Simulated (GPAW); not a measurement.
PbS (Galena), treated twice.

The database entry behind the starting cell differs from later determinations by our own check (about 0.1 % short), so it need not match the best structure at ambient conditions.

The structure is cubic, space group Fm-3m (No. 225). Conventional cell: a = 5.931 Å, b = 5.931 Å, c = 5.931 Å, α = 90.00°, β = 90.00°, γ = 90.00°. Pb has 6 S at 2.97 Å nearest. S has 6 Pb at 2.97 Å nearest. Farther neighbours and most contacts between anions are not listed.

```
Pb S
1.0
     0.00000    2.96575    2.96575
     2.96575    0.00000    2.96575
     2.96575    2.96575    0.00000
Pb S
1 1
Direct
  0.00000 0.00000 0.00000
  0.50000 0.50000 0.50000
```

The cell and positions come from the Crystallography Open Database and are kept as given unless a step says otherwise. Spin-orbit coupling is left out unless a run names it.

The first (GPAW, G0W0 on PBE, PAW, 6×6×6 mesh, 274 bands, screening to 175 eV, Godby-Needs plasmon pole) moved the gap on the mesh from 0.31 eV to 0.46 eV.

What gap does the second give (GPAW, G0W0 with rALDA vertex on PBE, PAW, 6×6×6 mesh, 127 bands, screening to 105 eV, Godby-Needs plasmon pole)?

0.47 eV, that is +0.01 eV from the first. 

These stock PAW sets were not made for GW.

In the G0W0 with rALDA vertex run levels were corrected at 2 k points alone, so a gap called «on the mesh» is the least over those, and an edge elsewhere would be missed.

Measured cost of this study's runs, whether or not they are used above (GPAW, PBE, PbS, 2 atoms, k-mesh 6×6×6, cutoff 450 eV), all on 4 MPI ranks of Arm Neoverse V1, shared host:

| run | bands | screening cutoff | frequencies | wall time |
| --- | --- | --- | --- | --- |
| states at fixed density | 284 | – | – | 13 s |
| GW | 274 | 175 eV | plasmon pole | 25 min |
| GW | 127 | 105 eV | plasmon pole | 4 min |

Each time is that of one step. Some steps read the files of earlier runs, which need not all be listed here.

[Paths, hosts, dates, memory and timing lines, banners, echoed tables and standing remarks are left out of the program output.]

[Logs are printed without paths, hosts, clocks, repeated set-up lines and the standing remarks that a program may print on its own settings, such as how far it seeks lower states.]

[Runs of the session that timed out or met a known fault of the program may be left out.]

[Hosts, paths, dates, database ids (printed as entryN), source tags and the programs' standing remarks are cut or masked in the printed files.]
